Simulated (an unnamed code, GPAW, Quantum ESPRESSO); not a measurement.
# Bands by layer and vacuum level of the (100) face of CsCl-type TiAl (slab Ti3Al2), part 2 of 3

Wanted: the bands by layer, the work function or ionisation potential, and valence spectra of the (100) face of CsCl-type TiAl (slab Ti3Al2).

unnamed code, Quantum ESPRESSO 7.5 and GPAW 26.7.0; DFT, PBEsol, plane-wave PAW, default files, scalar-relativistic (the session's first sound run).

So far, work function, upper face (eV): step 2 (relaxation) 4.07.

## Step 3: Bands by layer (continued)

Regions along c: top from 10.9 to 16.8 Å, middle from 8.5 to 10.9 Å.

States with weight above 0.08 nearest the zero at M of the zone, within the window kept, -8.0 to 0.9 eV (levels that the program groups as degenerate share a row):

```csv
E (eV),"weight, total","weight, top","weight, middle"
-4.50,1.00,0.15,0.70
-2.96,1.00,0.48,0.04
-2.90,2.00,0.61,0.77
-2.42,2.00,0.74,0.52
-2.27,1.00,0.40,0.20
-0.98,1.00,0.32,0.36
0.40,1.00,0.47,0.07
0.70,2.00,0.67,0.66
```

States with weight above 0.08 nearest the zero at Γ of the zone, within the window kept, -8.0 to 0.9 eV (levels that the program groups as degenerate share a row):

```csv
E (eV),"weight, total","weight, top","weight, middle"
-7.18,1.00,0.43,0.15
-4.46,1.00,0.32,0.35
-2.37,1.00,0.42,0.16
-1.32,1.00,0.28,0.43
-1.26,1.00,0.21,0.58
-0.81,1.00,0.50,0.01
-0.48,1.00,0.31,0.38
0.05,1.00,0.49,0.01
0.05,1.00,0.50,0.00
0.34,2.00,0.52,0.95
```

States with weight above 0.08 nearest the zero at X of the zone, within the window kept, -8.0 to 0.9 eV (levels that the program groups as degenerate share a row):

```csv
E (eV),"weight, total","weight, top","weight, middle"
-1.20,1.00,0.30,0.41
-0.40,1.00,0.28,0.45
-0.34,1.00,0.39,0.23
-0.27,1.00,0.47,0.07
-0.09,1.00,0.49,0.01
0.18,1.00,0.35,0.30
0.31,1.00,0.14,0.71
0.72,1.00,0.50,0.00
0.84,1.00,0.27,0.46
0.87,1.00,0.38,0.25
```

The largest force component on a free atom is 0.025 eV/Å, so the atoms are at rest for these settings too. At the Fermi level the DOS is 9.49 states/eV a cell, and on the broadened curves Ti 3d holds 81 % of the total there.

## Step 4: The same cell in Quantum ESPRESSO

This step: DFT, PBEsol, plane waves, ultrasoft GBRV pseudopotentials, scalar-relativistic (Quantum ESPRESSO 7.5).

The main run's cell is run in Quantum ESPRESSO, with other potentials, to see which digits hang on the program.

File scf.in:

```
&control
  calculation = 'scf'
  prefix = 'pes'
  outdir = './tmp'
  pseudo_dir = './pp'
  tprnfor = .true.
/
&system
  ibrav = 0
  nat = 5
  ntyp = 2
  ecutwfc = 40.0
  ecutrho = 200.0
  occupations = 'smearing'
  nbnd = 29
  smearing = 'fd'
  degauss = 0.00367
/
&electrons
  conv_thr = 5e-09
  mixing_beta = 0.3
  electron_maxstep = 120
  mixing_mode = 'local-TF'
/
ATOMIC_SPECIES
Ti 47.8670 ti_pbesol_v1.4.uspp.F.UPF
Al 26.9815 al_pbesol_v1.uspp.F.UPF
CELL_PARAMETERS angstrom
 3.179064000 0.000000000 0.000000000
 0.000000000 3.179064000 0.000000000
 0.000000000 0.000000000 19.358128000
ATOMIC_POSITIONS crystal
Ti 1.000000000 1.000000000 0.658719645
Al 0.500000000 0.500000000 0.581489569
Ti 1.000000000 1.000000000 0.500000000
Al 0.500000000 0.500000000 0.418510431
Ti 1.000000000 1.000000000 0.341280355
K_POINTS automatic
12 12 1 0 0 0
```

Launch:

```sh
> OMP_NUM_THREADS=1 mpirun -n 8 pw.x -nk 8 -in scf.in > scf.out
```

Numbers from this step:

```yaml
free_energy: -5042.5551 eV
fermi_energy: 2.663 eV
```

## Step 5: Quantum ESPRESSO: planar potential

pp.x writes the bare plus Hartree potential and average.x takes its planar mean, whose flat part in the vacuum is the vacuum level.

File pp.in:

```
&inputpp
  prefix = 'pes'
  outdir = './tmp'
  filplot = 'v.dat'
  plot_num = 11
/
```

File average.in:

```
1
v.dat
1.0
400
3
3.779
```

Launch:

```sh
> OMP_NUM_THREADS=1 pp.x -in pp.in > pp.out
> OMP_NUM_THREADS=1 average.x < average.in > average.out
```

This step gave:

| Property | Result |
| --- | --- |
| work function, upper face | 4.109 eV |
| work function, lower face | 4.109 eV |

The planar mean, electrostatic potential oscillates, so the rows of the table below give means over windows of 1.36 Å about each position, cut where the curve ends. Its maxima inside the range that stand out by 2 % of the span (Å: eV): 7.5: -5.71, 8.8: -4.97, 10.6: -4.97, 11.9: -5.71. Its minima: 6.6: -14.0, 8.1: -8.75, 9.7: -14.1, 11.3: -8.75, 12.7: -14.0.

From the Fermi level. Table of planar mean, electrostatic potential by z; means over each step:

```csv
z (Å),"planar mean, electrostatic potential (eV)"
0.68,4.11
2.04,4.10
3.40,4.04
4.76,3.04
6.12,-7.06
7.48,-8.02
8.84,-7.64
10.20,-9.01
11.56,-7.35
12.92,-9.61
14.28,2.18
15.64,3.97
17.00,4.10
18.36,4.11
```

## Step 6: Projected DOS and spectra

projwfc.x splits the states by atom and shell, which the spectra need, since each shell has its own cross section.

File projwfc.in:

```
&projwfc
  prefix = 'pes'
  outdir = './tmp'
  filpdos = 'pes'
  ngauss = 0
  degauss = 0.01102
  DeltaE = 0.05
  Emin = -27.34
  Emax = 14.66
/
```

Launch:

```sh
> OMP_NUM_THREADS=1 mpirun -n 8 projwfc.x -in projwfc.in > projwfc.out
```

This step gave:

- share of occupied states in no projected shell: 0.0387 of the occupied states in the window
- DOS at the Fermi level: 9.477 states/eV/cell

This run's widths, added to any smearing of the DOS itself: Gaussian 0.35 eV, Lorentzian 0.05 eV. Intensity against binding energy, zero at the Fermi level; values in % of the maximum within 13 eV:

```csv
binding energy (eV),21.2 eV,60 eV,900 eV,1486.7 eV,5414.7 eV
-1.0,0.473,0.467,0.508,0.526,0.565
-0.5,1.72,1.73,1.78,1.81,1.89
0.0,71.4,72.6,72.0,72.7,75.3
0.5,54.5,51.4,54.5,53.7,50.3
1.0,48.9,47.0,51.8,51.4,46.6
1.5,33.0,31.6,37.8,38.4,34.7
2.0,30.8,30.1,45.9,53.6,71.7
2.5,19.6,18.5,32.6,39.0,54.2
3.0,12.5,11.8,25.7,32.7,51.1
3.5,4.54,4.45,13.2,18.7,35.6
4.0,4.31,4.15,14.6,21.6,42.2
4.5,4.16,3.77,14.6,22.0,41.8
5.0,5.30,4.69,23.0,36.1,68.3
5.5,4.24,3.97,26.5,43.2,85.7
6.0,2.75,2.73,23.9,40.0,83.1
6.5,1.69,1.74,19.3,33.1,71.3
7.0,1.27,1.38,19.5,34.0,75.9
7.5,0.560,0.616,9.22,16.2,37.2
8.0,0.428,0.465,8.06,14.4,33.9
8.5,0.331,0.347,7.05,12.8,30.9
9.0,0.0538,0.0542,0.743,1.33,3.17
9.5,0.0248,0.0243,0.126,0.207,0.447
10.0,0.0202,0.0197,0.0811,0.129,0.266
10.5,0.0173,0.0168,0.0603,0.0934,0.188
```

Spectra as before, but with a recipe of its own (widths, and in some runs the light), which changes peak heights and what is resolved: Gaussian 0.35 eV, Lorentzian 0.05 eV plus 0 times the binding energy, unpolarised light, analyser at 60°, emission 60° from the normal, Fermi edge at 20 K; some photon energies differ too.

## Step 7: Quantum ESPRESSO: bands

The bands are solved at chosen points on the fixed potential, and their plane-wave coefficients give each state's share by layer.

bands.in, as its differences from scf.in of step 4:

```diff
@@ -1,3 +1,3 @@
 &control
-  calculation = 'scf'
+  calculation = 'bands'
   prefix = 'pes'
@@ -5,3 +5,3 @@
   pseudo_dir = './pp'
-  tprnfor = .true.
+  verbosity = 'high'
 /
@@ -23,2 +23,3 @@
   mixing_mode = 'local-TF'
+  diago_full_acc = .true.
 /
@@ -37,3 +38,12 @@
 Ti 1.000000000 1.000000000 0.341280355
-K_POINTS automatic
-12 12 1 0 0 0
+K_POINTS crystal
+48
+ 0.50000000 0.50000000 0.00000000 1
+ 0.47500000 0.47500000 0.00000000 1
+ 0.45000000 0.45000000 0.00000000 1
+ 0.42500000 0.42500000 0.00000000 1
+ 0.40000000 0.40000000 0.00000000 1
+ 0.37500000 0.37500000 0.00000000 1
+ ! [... 40 more points ...]
+ 0.50000000 0.42857143 0.00000000 1
+ 0.50000000 0.46428571 0.00000000 1
```

Launch:

```sh
> OMP_NUM_THREADS=1 mpirun -n 8 pw.x -nk 8 -in bands.in > bands.out
```

A(k,E), total over k along the path and E. Zero: Fermi level.

Ten even steps from '0' (0.0 eV⁻¹) to '9' (9.2 eV⁻¹), each cell a mean:
```
345797555543334444444453347543
433358753233333445544444565334
111223554445553333455433442111
000123334433233444445654321000
011100011122322112343234201110
110001123333333332212322210011
000122453222222211001111122000
012334322100000121010000122210
444342000111111112110000001344
443311100000000001210000001244
321000010000000001111111112223
010000001000000010000110011110
001000000100000100010000111100
100100000011111000001011111001
111010000000000000001111110111
000101000000000000001211111000
000001000000000000011111100000
000010100000000000101000000000
000001011000000011010000000000
000000101100000110100000000000
000000000011111000100000000000
000000010000000001000000000000
```
Columns: k along the path (Å⁻¹) from 0 to 3.37; rows upwards: E (eV) from -7.7 to 1.08.

Peaks of A(k,E) at the labelled points: for each region the eleven nearest the zero at most, each over 6 % of that point's highest, and the highest may be left out; weight and spread sum the levels within three half widths or 0.3 eV, so near peaks share levels. Peaks of the spectral function, the first 40 of 65 rows:

```csv
point,weight on,E (eV),A (1/eV),weight near the peak,rms spread of levels (eV)
M,total,-4.52,2.226,1,0
M,total,-2.92,6.6,3,0.032
M,total,-2.42,5.909,3,0.073
M,total,-0.96,2.327,1,0
M,total,0.7,5.132,3,0.137
M,top,-4.52,0.338,0.141,0
M,top,-2.94,2.392,1.095,0.034
M,top,-2.42,2.156,1.112,0.074
M,top,-0.96,0.758,0.321,0
M,top,0.44,1.381,1.128,0.143
M,top,0.7,1.79,1.128,0.143
M,middle,-4.52,1.551,0.718,0
M,middle,-2.92,1.856,0.811,0.015
M,middle,-2.42,1.597,0.775,0.068
M,middle,-0.96,0.812,0.358,0
M,middle,0.7,1.551,0.743,0.092
Γ,total,-7.2,2.142,1,0
Γ,total,-4.48,2.171,1,0
Γ,total,-2.36,2.291,1,0
Γ,total,-1.28,4.487,2,0.033
Γ,total,-0.8,3.162,3,0.314
Γ,total,-0.48,3.185,2,0.162
Γ,total,0.06,5.653,4,0.141
Γ,total,0.32,5.643,4,0.141
Γ,total,0.98,4.838,2,0
Γ,top,-7.2,0.902,0.422,0
Γ,top,-4.48,0.704,0.323,0
Γ,top,-2.36,0.924,0.409,0
Γ,top,-1.28,1.211,0.506,0.032
Γ,top,-0.8,1.379,1.018,0.27
Γ,top,-0.48,1.106,0.805,0.158
Γ,top,0.06,2.511,1.519,0.134
Γ,top,0.3,1.8,1.519,0.134
Γ,top,0.98,2.241,0.965,0
Γ,middle,-7.2,0.338,0.157,0
Γ,middle,-4.48,0.762,0.353,0
Γ,middle,-2.36,0.442,0.181,0
Γ,middle,-1.28,2.064,0.988,0.032
Γ,middle,-0.48,0.97,0.389,0.043
Γ,middle,0.32,2.071,0.947,0.026
```

Levels are drawn here with a half width of 0.15 eV, so heights of A(k,E) don't compare between steps with other widths.

## Step 8: GPAW, plane waves

This step: DFT, PBEsol, PAW datasets of GPAW, plane waves, scalar-relativistic (GPAW 26.7.0).

GPAW, with its own PAW datasets and plane waves, is a further check on the main run's cell.

File run.py:

```python
import json
import numpy as np
from ase import Atoms
from ase.parallel import paropen
from gpaw import GPAW, PW, FermiDirac, Mixer, MixerDif, setup_paths

setup_paths.insert(0, '.')
atoms = Atoms(['Ti', 'Al', 'Ti', 'Al', 'Ti'],
              cell=[[3.179064, 0.0, 0.0], [0.0, 3.179064, 0.0], [0.0, 0.0, 19.358128]],
              scaled_positions=[[1.0, 1.0, 0.65872], [0.5, 0.5, 0.58149], [1.0, 1.0, 0.5], [0.5, 0.5, 0.41851], [1.0, 1.0, 0.34128]],
              pbc=(True, True, True))
params = dict(mode=PW(420),
              xc='PBEsol',
              kpts={'size': (12, 12, 1), 'gamma': True},
              occupations=FermiDirac(0.05),
              nbands=-8,
              maxiter=200,
              txt='gs.txt',
              mixer=Mixer(0.05, 8, 80))
atoms.calc = calc = GPAW(**params)
atoms.get_potential_energy()
ef = calc.get_fermi_level()
nk, ns = len(calc.get_ibz_k_points()), calc.get_number_of_spins()
out = dict(free=atoms.get_potential_energy(force_consistent=True), ef=ef, nel=calc.get_number_of_electrons(), cell=atoms.cell[:], frac=atoms.get_scaled_positions(wrap=False),
           eig=[[calc.get_eigenvalues(k, s) for k in range(nk)] for s in range(ns)], forces=atoms.get_forces(apply_constraint=False))
out['v'] = calc.get_electrostatic_potential().mean(axis=(0, 1))
out['site_potential'] = calc.get_atomic_electrostatic_potentials()
dos = calc.dos(shift_fermi_level=False)
e = ef + np.arange(-30, 12, 0.05)
out['e'], out['dos'] = e - ef, dos.raw_dos(e, width=0.15)
kpts = [[0.5, 0.5, 0.0], [0.475, 0.475, 0.0], [0.45, 0.45, 0.0], [0.425, 0.425, 0.0], ..., [0.5, 0.464286, 0.0]]  # list cut here
bands = calc.fixed_density(kpts=kpts, symmetry='off', txt='bands.txt', convergence={'bands': -2})
out['band_e'] = [[bands.get_eigenvalues(k, s) for k in range(len(kpts))] for s in range(ns)]
bands.write('bands.gpw', mode='all')
with paropen('out.json', 'w') as f:
    json.dump(out, f, default=lambda a: a.tolist())
```

Launch:

```sh
> gpaw-setup -f PBEsol Ti > setup.log
> gpaw-setup -f PBEsol Al > setup.log
> OMP_NUM_THREADS=1 mpirun -n 8 gpaw python run.py > run.log
```

This step gave:

```yaml
free_energy: -27.61 eV
fermi_energy: 1.252 eV
work_function_upper_face: 4.084 eV
work_function_lower_face: 4.084 eV
dos_at_the_fermi_level: 9.555 states/eV/cell
```

(Part 2 of 3 ends here.)

[Logs are printed without paths, hosts, clocks, repeated set-up lines and the standing remarks that a program may print on its own settings, such as how far it seeks lower states.]

[Hosts, paths, dates, database ids (printed as entryN), source tags and the programs' standing remarks are cut or masked in the printed files.]

[Maps of the electrostatic potential energy from the unnamed code leave out the sawtooth potential of an applied field or a dipole correction, so their vacuum need not be flat; work functions include it.]
